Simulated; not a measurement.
# K_Zn in KZnF3 (Pm-3m), charge 0, part 2 of 2

How does the lattice of KZnF3 (Pm-3m) respond to K_Zn at charge 0, and which states lie at the filling edge? The model is a cell of 40 host atoms with 1 Zn taken out and 1 K put in.

Plane-wave PAW DFT, PBEsol; relaxation and single points of a defect supercell.

So far: The structure; Relaxation, PBEsol.

## Step 3: Single point on the relaxed structure

Level of this step: plane-wave PAW DFT, PBEsol; single point of a neutral defect supercell on the structure relaxed with PBEsol.

The relaxed structure is kept and the sampling changed to a 2×2×2 shifted mesh. This run also reports how far each state near the gap is spread, and the spin density at the nuclei.

The sampling is now a 2×2×2 shifted mesh.

The input, q0_M1.point/input.yaml:

```yaml
crystal:
  checkpoint: "../q0_M1.relax_smeared.run"
  host: checkpoint
basis:
  ecutwfc: 420
  xc_grid: 2
hamiltonian:
  xc: pbesol
kpoints:
  mp_grid: { grid: [2, 2, 2], shift: [0.5, 0.5, 0.5] }
magnetization:
  spin_polarized: true
  initial_magnetization: 1
  spin_locking: { lock_magnetization: hard }
scf:
  occupations: { method: fermi_dirac, width: 0.01 }
  max_iter: 60
output:
  forces: true
  eigenvalues: true
  charged_corrections:
    epsilon: 2.43
    static_epsilon: 9.94
    defect_position: [0.75, 0.25, 0.25]
  eigenstates: { localisation: true }
  populations: true
  efg: {}
  band_densities: [{ bands: [v1, v1] }, { bands: [c1, c1] }]
  write_density: true
  write_potential: true
  volumetric_format: npy
checkpoint:
  read: "../q0_M1.relax_smeared.run"
  write: "../q0_M1.point.run"
  compress: false
  write_wavefunctions: false
  write_every: 100000
```

Command:

```console
$ dft run input.yaml --threads 2 --pin off --max-ram 3768MiB --backend cpu --events-out ev --progress --plain --runs-dir out
```

Numbers of over 12 decimals in the logs are rounded to 6 here.

Log:

```text
[...]
crystal.checkpoint: the structure is that of <dir>, a `relax` run, at its step 10: its result, under pbesol at a charge of 0 e; 40 atoms read, 0 with a starting moment; crystal.structure_sha256 for this input is
[...]
Crystal: 40 atoms, lattice volume = 532.195 Å³
Basis set: ecut = 420 eV, 10395 PW (Γ), exchange–correlation on 120×120×120 points (8 copies of the dense FFT grid, shifted against one another)
Bands: 207, of which v1, the nominal top of the filled ones, is band 167 counted from 1 (166 counted from 0)
Symmetry: 1 space group operations
[...]
k-points: 4 of 8 (time reversal used)
[...]
Stability of the state it starts from, as read at its close in the collinear treatment: not read negative (Ritz values of 1 − χ₀K, real part plus size of imaginary part, from 1.1 to 1.3, by its mixing steps under no symmetry); [...]
Starting moments: Σ|m| = 1 μB on 40 of 40 sites; this step starts from the density that it was given
[...]
iter 1 solved again at ethr=7.51e-6 eV; its pass at ethr=3.10e-3 eV (dr2=2.50e-2 eV) is discarded
SCF iter   1: F=—  HF=-55854.057896 eV  |F-HF|=—  |Δ(HF+E_count)|=         —  Δρ=2.03e-3 (↑3.53e-4 ↓2.03e-3)  dr2=2.52e-2  dr2_m=4.29e-3  M=1.000 μB ∫|m|=1.090 μB  β_m=0.30  ethr=7.51e-6  ⟨swp⟩=6.2  Hψ=9770  notcnv=0
[...]
spin=Collinear: Kerker preconditioning applied to the charge; magnetization (m = ρ↑ − ρ↓) channel mixes plain (no charge-response kernel on spin).
SCF iter   2: F=—  HF=-55854.058501 eV  |F-HF|=—  |Δ(HF+E_count)|=   6.05e-4  Δρ=4.14e-3 (↑2.53e-4 ↓4.14e-3)  dr2=1.08e-1  dr2_m=1.99e-2  M=1.000 μB ∫|m|=1.091 μB  β_m=0.14  ethr=7.51e-6  ⟨swp⟩=2.5  Hψ=2696  notcnv=0  recentre
[...]
SCF iter  23: F=-55854.055447 eV  HF=-55854.055447 eV  |F-HF|=4.62e-9  |Δ(HF+E_count)|=  4.51e-10  Δρ=4.76e-7 (↑1.93e-7 ↓4.76e-7)  dr2=5.32e-9  dr2_m=2.03e-10  M=1.000 μB ∫|m|=1.084 μB  ethr=6.22e-12  ⟨swp⟩=5.1  Hψ=6557  notcnv=0
SCF 1 converged in 23 iterations: F = -55854.055447 eV  dr2 = 5.32e-9
[...]
SCF converged after 23 iterations
[...]
Magnetization: 1.0000 μB (167.0000 up, 166.0000 down)
Absolute magnetization: 1.0845 μB (∫|ρ↑−ρ↓|, with the PAW one-centre terms)
[...]
Per-site moments (μB) at R_I (Å): [(-0.00018494, 1.084100), (0.091340, 0.753546), (0.044131, 0.753546), [... 37 left out ...]
Free energy (F): -55854.055447 eV
[...]
Internal energy: -55854.041958 eV  (E = F + TS)
E sigma→0 (E₀):  -55854.048702 eV
Entropy (-TS):   -0.013489 eV (-0.337 meV/atom)
Fermi energy:    3.870199 (↑ 6.443511, ↓ 3.870199) eV
[...]
--- Forces (eV/Å), atoms counted from 1 ---
  atom   1  K      0.02364746    -0.01175032    -0.01004557
  atom   2  Zn     0.00280973     0.00173632    -0.00043187
  atom   3  F     -0.10122768    -0.00853481     0.02698076
  [... 18 atoms left out ...]
  atom  22  K      0.00077453     0.00103960    -0.00028024
  atom  23  F      0.09839854     0.00819854    -0.02631963
  atom  24  F     -0.00586194     0.10582831    -0.02242631
  atom  25  F      0.01222252     0.01738865     0.10559393
  [... 4 atoms left out ...]
  atom  30  F     -0.01214839    -0.01486008    -0.10410961
  atom  31  K     -0.01989779     0.01407493    -0.00648815
  [... 2 atoms left out ...]
  atom  34  F      0.00576459    -0.10686855     0.02299915
  [... 1 atom left out ...]
  atom  36  K     -0.02246587     0.01186490     0.00843225
  [... 4 atoms left out ...]
  max |Σ_I F_I| component: 7.84e-7 eV/Å
--- PAW observables at the nuclei: V_zz in 10²¹ V/m², potentials from the cell's mean, atoms counted from 1 ---
  atom   1  K  V_zz =    +1.097149   η = 0.8698   by run symmetry: allowed
            electrostatic potential = -2066.386835 V   contact ρ = 34665.034878 e/Å³   contact ρ_s (e/Å³): all electrons -0.005716, valence -0.005768
  [... 2 lines on atoms farther from the defect left out ...]
  atom   3  F  V_zz =    +9.485018   η = 0.0817   by run symmetry: allowed
[...]
atom  22  K  V_zz =    -0.842796   η = 0.2049   by run symmetry: allowed
[...]
atom  23  F  V_zz =    +9.482229   η = 0.0821   by run symmetry: allowed
[...]
atom  24  F  V_zz =    +9.450582   η = 0.0845   by run symmetry: allowed
[...]
atom  25  F  V_zz =    +9.713820   η = 0.1120   by run symmetry: allowed
[...]
atom  30  F  V_zz =    +9.709747   η = 0.1119   by run symmetry: allowed
[...]
atom  31  K  V_zz =    -1.392444   η = 0.7191   by run symmetry: allowed
[...]
atom  34  F  V_zz =    +9.454001   η = 0.0845   by run symmetry: allowed
[...]
atom  36  K  V_zz =    +1.097209   η = 0.8699   by run symmetry: allowed
[...]
--- Band table (eV; the first three rows and the last of 8) ---
[...]
[... further k-points left out ...]
--- Löwdin populations: 40 sites ---
  site symbol       q [e]    m [muB]
     0      K      8.1879    -0.0005
     1     Zn     10.3786     0.0811
     2      F      7.6902     0.0504
  [... 18 atoms left out ...]
    21      K      8.1347     0.0053
    22      F      7.6902     0.0504
    23      F      7.6903     0.0499
    24      F      7.6897     0.0502
  [... 4 atoms left out ...]
    29      F      7.6897     0.0502
    30      K      8.1881    -0.0004
  [... 2 atoms left out ...]
    33      F      7.6903     0.0499
  [... 1 atom left out ...]
    35      K      8.1879    -0.0005
  [... 4 atoms left out ...]
  spilling = 0.004765 (of n_electrons = 333.000000)
--- Band densities, each state counted as filled ---
  window                                       electrons  max residual (eV)  cut levels
  bands: [v1, v1]                    1.000000 + 1.000000             7.0e-9           0
  bands: [c1, c1]                    1.000000 + 1.000000             2.5e-5           0
```

Run time: 6.7 min. Hardware: 2 threads of Arm Neoverse N1, shared host; peak memory 1.7 GiB.

Under PBEsol at a 2×2×2 shifted mesh the largest force component on this structure is 0.11 eV/Å, so it isn't at rest in these settings.

States next to the filling edge at the first k-point, on the run's own zero (eigenstates.tsv). The participation number counts the atoms that a state is spread over, of 40; bands count from 0.

```csv
spin,band,energy (eV),occupation,participation,largest share on,share
down,161,3.533,1.00,15.9,Zn32,0.12
down,162,3.614,1.00,17.0,Zn7,0.11
down,163,3.621,1.00,11.9,Zn17,0.16
down,164,3.651,1.00,11.0,Zn17,0.15
down,165,3.868,0.55,14.4,Zn32,0.18
down,166,3.872,0.45,14.2,Zn27,0.14
down,167,9.183,0.00,29.5,Zn17,0.08
down,168,10.607,0.00,21.3,Zn7,0.13
down,169,10.632,0.00,21.5,Zn12,0.13
down,170,10.977,0.00,17.9,Zn17,0.18
down,171,11.702,0.00,23.5,Zn2,0.12
up,161,3.367,1.00,17.3,Zn32,0.11
up,162,3.521,1.00,17.3,Zn7,0.09
up,163,3.577,1.00,12.8,Zn17,0.16
up,164,3.607,1.00,12.3,Zn17,0.16
up,165,3.708,1.00,15.6,Zn32,0.14
up,166,3.716,1.00,15.2,Zn27,0.17
up,167,9.166,0.00,29.5,Zn17,0.08
up,168,10.585,0.00,21.2,Zn7,0.13
up,169,10.608,0.00,21.5,Zn12,0.13
up,170,10.962,0.00,18.0,Zn17,0.18
up,171,11.671,0.00,23.4,Zn2,0.12
```

Löwdin populations of the atoms near the centre, and their excess over far atoms of the same element, which can also hold differences between inequivalent host sites (the log counts sites from 0):

```csv
atom,distance from the centre (Å),electrons,excess
K22,0.01,8.135,-
F34,2.32,7.690,-0.020
F23,2.32,7.690,-0.020
F3,2.33,7.690,-0.020
F24,2.33,7.690,-0.020
F30,2.33,7.690,-0.020
F25,2.34,7.690,-0.020
K36,3.51,8.188,-
```

The largest moments in the atoms' spheres: Zn2 0.09, Zn27 0.09, Zn32 0.09, F23 0.04, F3 0.04, F30 0.04 μB.

Contact couplings A = (2/3) μ0 ge μB gN μN ρs / (2S h), for each element's most abundant magnetic isotope:

```csv
atom,isotope,distance from the centre (Å),contact spin density (e/Å³),A (MHz)
F23,19F,2.32,0.0451,28.1
F3,19F,2.33,0.0451,28.1
F34,19F,2.32,0.0443,27.6
F24,19F,2.33,0.0443,27.6
F30,19F,2.33,0.0436,27.2
F25,19F,2.34,0.0436,27.2
Zn2,67Zn,4.05,-0.332,-13.8
Zn32,67Zn,4.05,-0.326,-13.5
Zn27,67Zn,4.05,-0.314,-13.0
Zn12,67Zn,5.72,-0.238,-9.9
```

Spin density in the ac plane at fractional y = 0.250, through the centre, with atoms of Zn and F and K within 0.45 Å of it.

Values in e/Å³, 12 rows by 16 columns, each cell a mean:
```
0.00 0.00 0.00 0.00 0.03 0.02 0.00 0.00 0.00 0.00 0.00 0.03 0.01 0.00 0.00 0.00
0.00 0.00 0.00 0.00 0.00 0.00 0.00 0.00 0.00 0.00 0.00 0.01 0.01 0.00 0.00 0.01
0.05 0.02 0.00 0.04 0.08 0.01 0.00 0.01 0.01 0.00 0.00 0.09 0.18 0.01 0.00 0.04
0.00 0.00 0.00 0.02 0.04 0.01 0.00 0.05 0.05 0.01 0.00 0.05 0.11 0.01 0.00 0.00
0.00 0.00 0.00 0.01 0.00 0.00 0.00 0.00 0.00 0.00 0.00 0.00 0.01 0.01 0.00 0.00
0.00 0.00 0.01 0.05 0.01 0.00 0.00 0.00 0.00 0.00 0.00 0.00 0.02 0.01 0.00 0.00
0.00 0.00 0.01 0.04 0.01 0.00 0.00 0.00 0.00 0.00 0.00 0.00 0.01 0.01 0.00 0.00
0.00 0.00 0.00 0.00 0.00 0.00 0.01 0.02 0.02 0.00 0.00 0.00 0.00 0.00 0.00 0.00
0.00 0.01 0.01 0.10 0.18 0.03 0.03 0.07 0.04 0.01 0.00 0.00 0.00 0.00 0.00 0.00
0.06 0.07 0.01 0.06 0.08 0.01 0.00 0.00 0.00 0.00 0.00 0.00 0.00 0.00 0.00 0.03
0.00 0.00 0.00 0.00 0.00 0.00 0.00 0.00 0.00 0.00 0.00 0.00 0.00 0.00 0.00 0.01
0.00 0.00 0.00 0.00 0.04 0.02 0.00 0.00 0.00 0.00 0.00 0.01 0.00 0.00 0.00 0.00
```
Columns run along a (8.1 Å), rows up along c (8.1 Å). Atoms in or near the plane, at fractional coordinates: Zn at (0.25, 0.25), F at (0.03, 0.20), F at (0.29, 0.99), Zn at (0.25, 0.75), F at (0.01, 0.79), F at (0.21, 0.51), K at (0.75, 0.25), F at (0.47, 0.30), F at (0.71, 0.97), Zn at (0.75, 0.75), F at (0.49, 0.71), F at (0.79, 0.53).

Electrostatic potential energy in the ac plane at fractional y = 0.250, through the centre, with atoms of Zn and F and K within 0.45 Å of it. With pseudopotentials it is smooth inside the atoms' cores, unlike the true potential.

Values in eV, 12 rows by 16 columns, each cell a mean:
```
 10  11  10   2 -25 -19   7  11  11  10  -4 -28  -9  10  10  10
-10   5   6  -3  -6   3   9  11  11  10   6  -6  -6   3   8  -1
-37 -12  -6 -29 -34 -17   4 -10 -13   5  -6 -30 -34 -17   3 -26
 -2   6  -3 -24 -28 -12   1 -31 -34  -3  -2 -24 -29 -12   6   3
 11  10   7  -2   1   7   9   4   3   9   8   3  -8   0   9  11
 10  10 -14 -36 -17  10  11  10  10  10  10   2 -28 -21   9  11
 10  10  -3 -21  -5  10  11  11  10  10  10   9   1   4  10  10
 10  10   6  -3  -5   3   1 -17  -7   9   6  -2  -5   3   8  10
 -6  -1  -6 -30 -34 -17 -11 -34 -22   7  -5 -32 -36 -17   6   7
-36 -27  -4 -25 -29 -12   5   4   8   8  -2 -26 -30 -12   6  -8
 -5   2   8   4   0   5   9  10  10  10   8   4   3   7   9   7
 11  11  11   1 -29 -24   6  10  10  10   5  -9   2  10  10  10
```
Columns run along a (8.1 Å; values clipped at the 3rd and 97th percentile), rows up along c (8.1 Å). Atoms in or near the plane, at fractional coordinates: Zn at (0.25, 0.25), F at (0.03, 0.20), F at (0.29, 0.99), Zn at (0.25, 0.75), F at (0.01, 0.79), F at (0.21, 0.51), K at (0.75, 0.25), F at (0.47, 0.30), F at (0.71, 0.97), Zn at (0.75, 0.75), F at (0.49, 0.71), F at (0.79, 0.53).

Valence density in the ac plane at fractional y = 0.250, through the centre, with atoms of Zn and F and K within 0.45 Å of it. It is the smooth field of the valence electrons, not physical close to the nuclei.

Ten steps, logarithmic in the rise over the least value, from '0' (0 e/Å³) to '9' (33 e/Å³), each cell a mean:
```
00001466410000256520000
00001244200000135420000
32100121100000022210012
64211332100110012321125
76313774112331125762136
65225995225663137973135
32113774126763125762113
10001332124652112321000
00011210002221001222100
00024431000000002454200
00146752000000002565200
00147752000000002454100
00135531000000001221000
00012210012210000110000
00001211135531012221000
11112553247751124442100
44224885246641135553112
66424885223321135553114
77422443101100024442114
55311121000000012221013
22100122100000001100001
00001355310000012210000
00001577510000135420000
```
Columns run along a (8.1 Å), rows up along c (8.1 Å). Atoms in or near the plane, at fractional coordinates: Zn at (0.25, 0.25), F at (0.03, 0.20), F at (0.29, 0.99), Zn at (0.25, 0.75), F at (0.01, 0.79), F at (0.21, 0.51), K at (0.75, 0.25), F at (0.47, 0.30), F at (0.71, 0.97), Zn at (0.75, 0.75), F at (0.49, 0.71), F at (0.79, 0.53).

From the caveats of place-levels on the PBEsol run of this state at a 2×2×2 shifted mesh, each cut to its opening words:

- charge 0 (1 μB): its alignment with the host at atomic sites is doubtful: the mean over the far sites moves by -0.0860 eV from their farther parts to their nearer, more than [...]

## Step 4: Results

```
charge                                                                 : 0
total moment                                                           : 1.00 μB, locked in the input
energy gained in the first finished relaxation of this state as set up : 3.70 eV, from the randomly displaced start
largest displacement from the ideal sites                              : 0.55 Å
neighbours of K22                                                      : F 2.32, F 2.32, F 2.33, F 2.33, F 2.34, F 2.34 Å
move of K22 off its site                                               : 0.00 Å
states at the filling edge                                             : filled in part
largest moment in an atom's sphere                                     : 0.09 μB on Zn2; 2 others come within a tenth of that
```

**Reading.** At charge 0 the cell relaxes by 3.70 eV from its start (a figure that depends in part on that start) in its first finished relaxation; after the last one (PBEsol) atoms stand up to 0.55 Å from the ideal sites. place-levels (PBEsol) holds charge 0 at 1 μB, and puts (0/−1) at 0.03 eV above the valence top, with a gap of 3.71 eV. The energy fell by 3.698 eV from the randomly displaced start; against the sites as typed, F25 ends farthest off, by 0.55 Å, once the mean shift is taken out. Under PBEsol at a 2×2×2 shifted mesh, some levels at the filling edge are filled in part, under a smearing of 0.01 eV. Under PBEsol the spin or a carrier reads as spread out; as far as it is, those hyperfine couplings shrink as the cell grows and aren't those of a centre alone. Fixed occupations did not converge here, and a width of 0.01 eV did. What this leaves open: the images are only 8.1 Å apart; PBEsol makes the gap too small and tends to spread out bound carriers; force components of up to 0.11 eV/Å remain in a run at the final settings.

[Logs are printed without paths, hosts, clocks, repeated set-up lines and the standing remarks that a program may print on its own settings, such as how far it seeks lower states.]

[Hosts, paths, dates, database ids (printed as entryN), source tags and the programs' standing remarks are cut or masked in the printed files.]

[A defect's name tells the site on which it was built; relaxed atoms can leave that site.]

[For some hosts the program warned that the k-mesh of the response run may be too coarse for force constants and the static dielectric constant; such warnings are not shown here.]
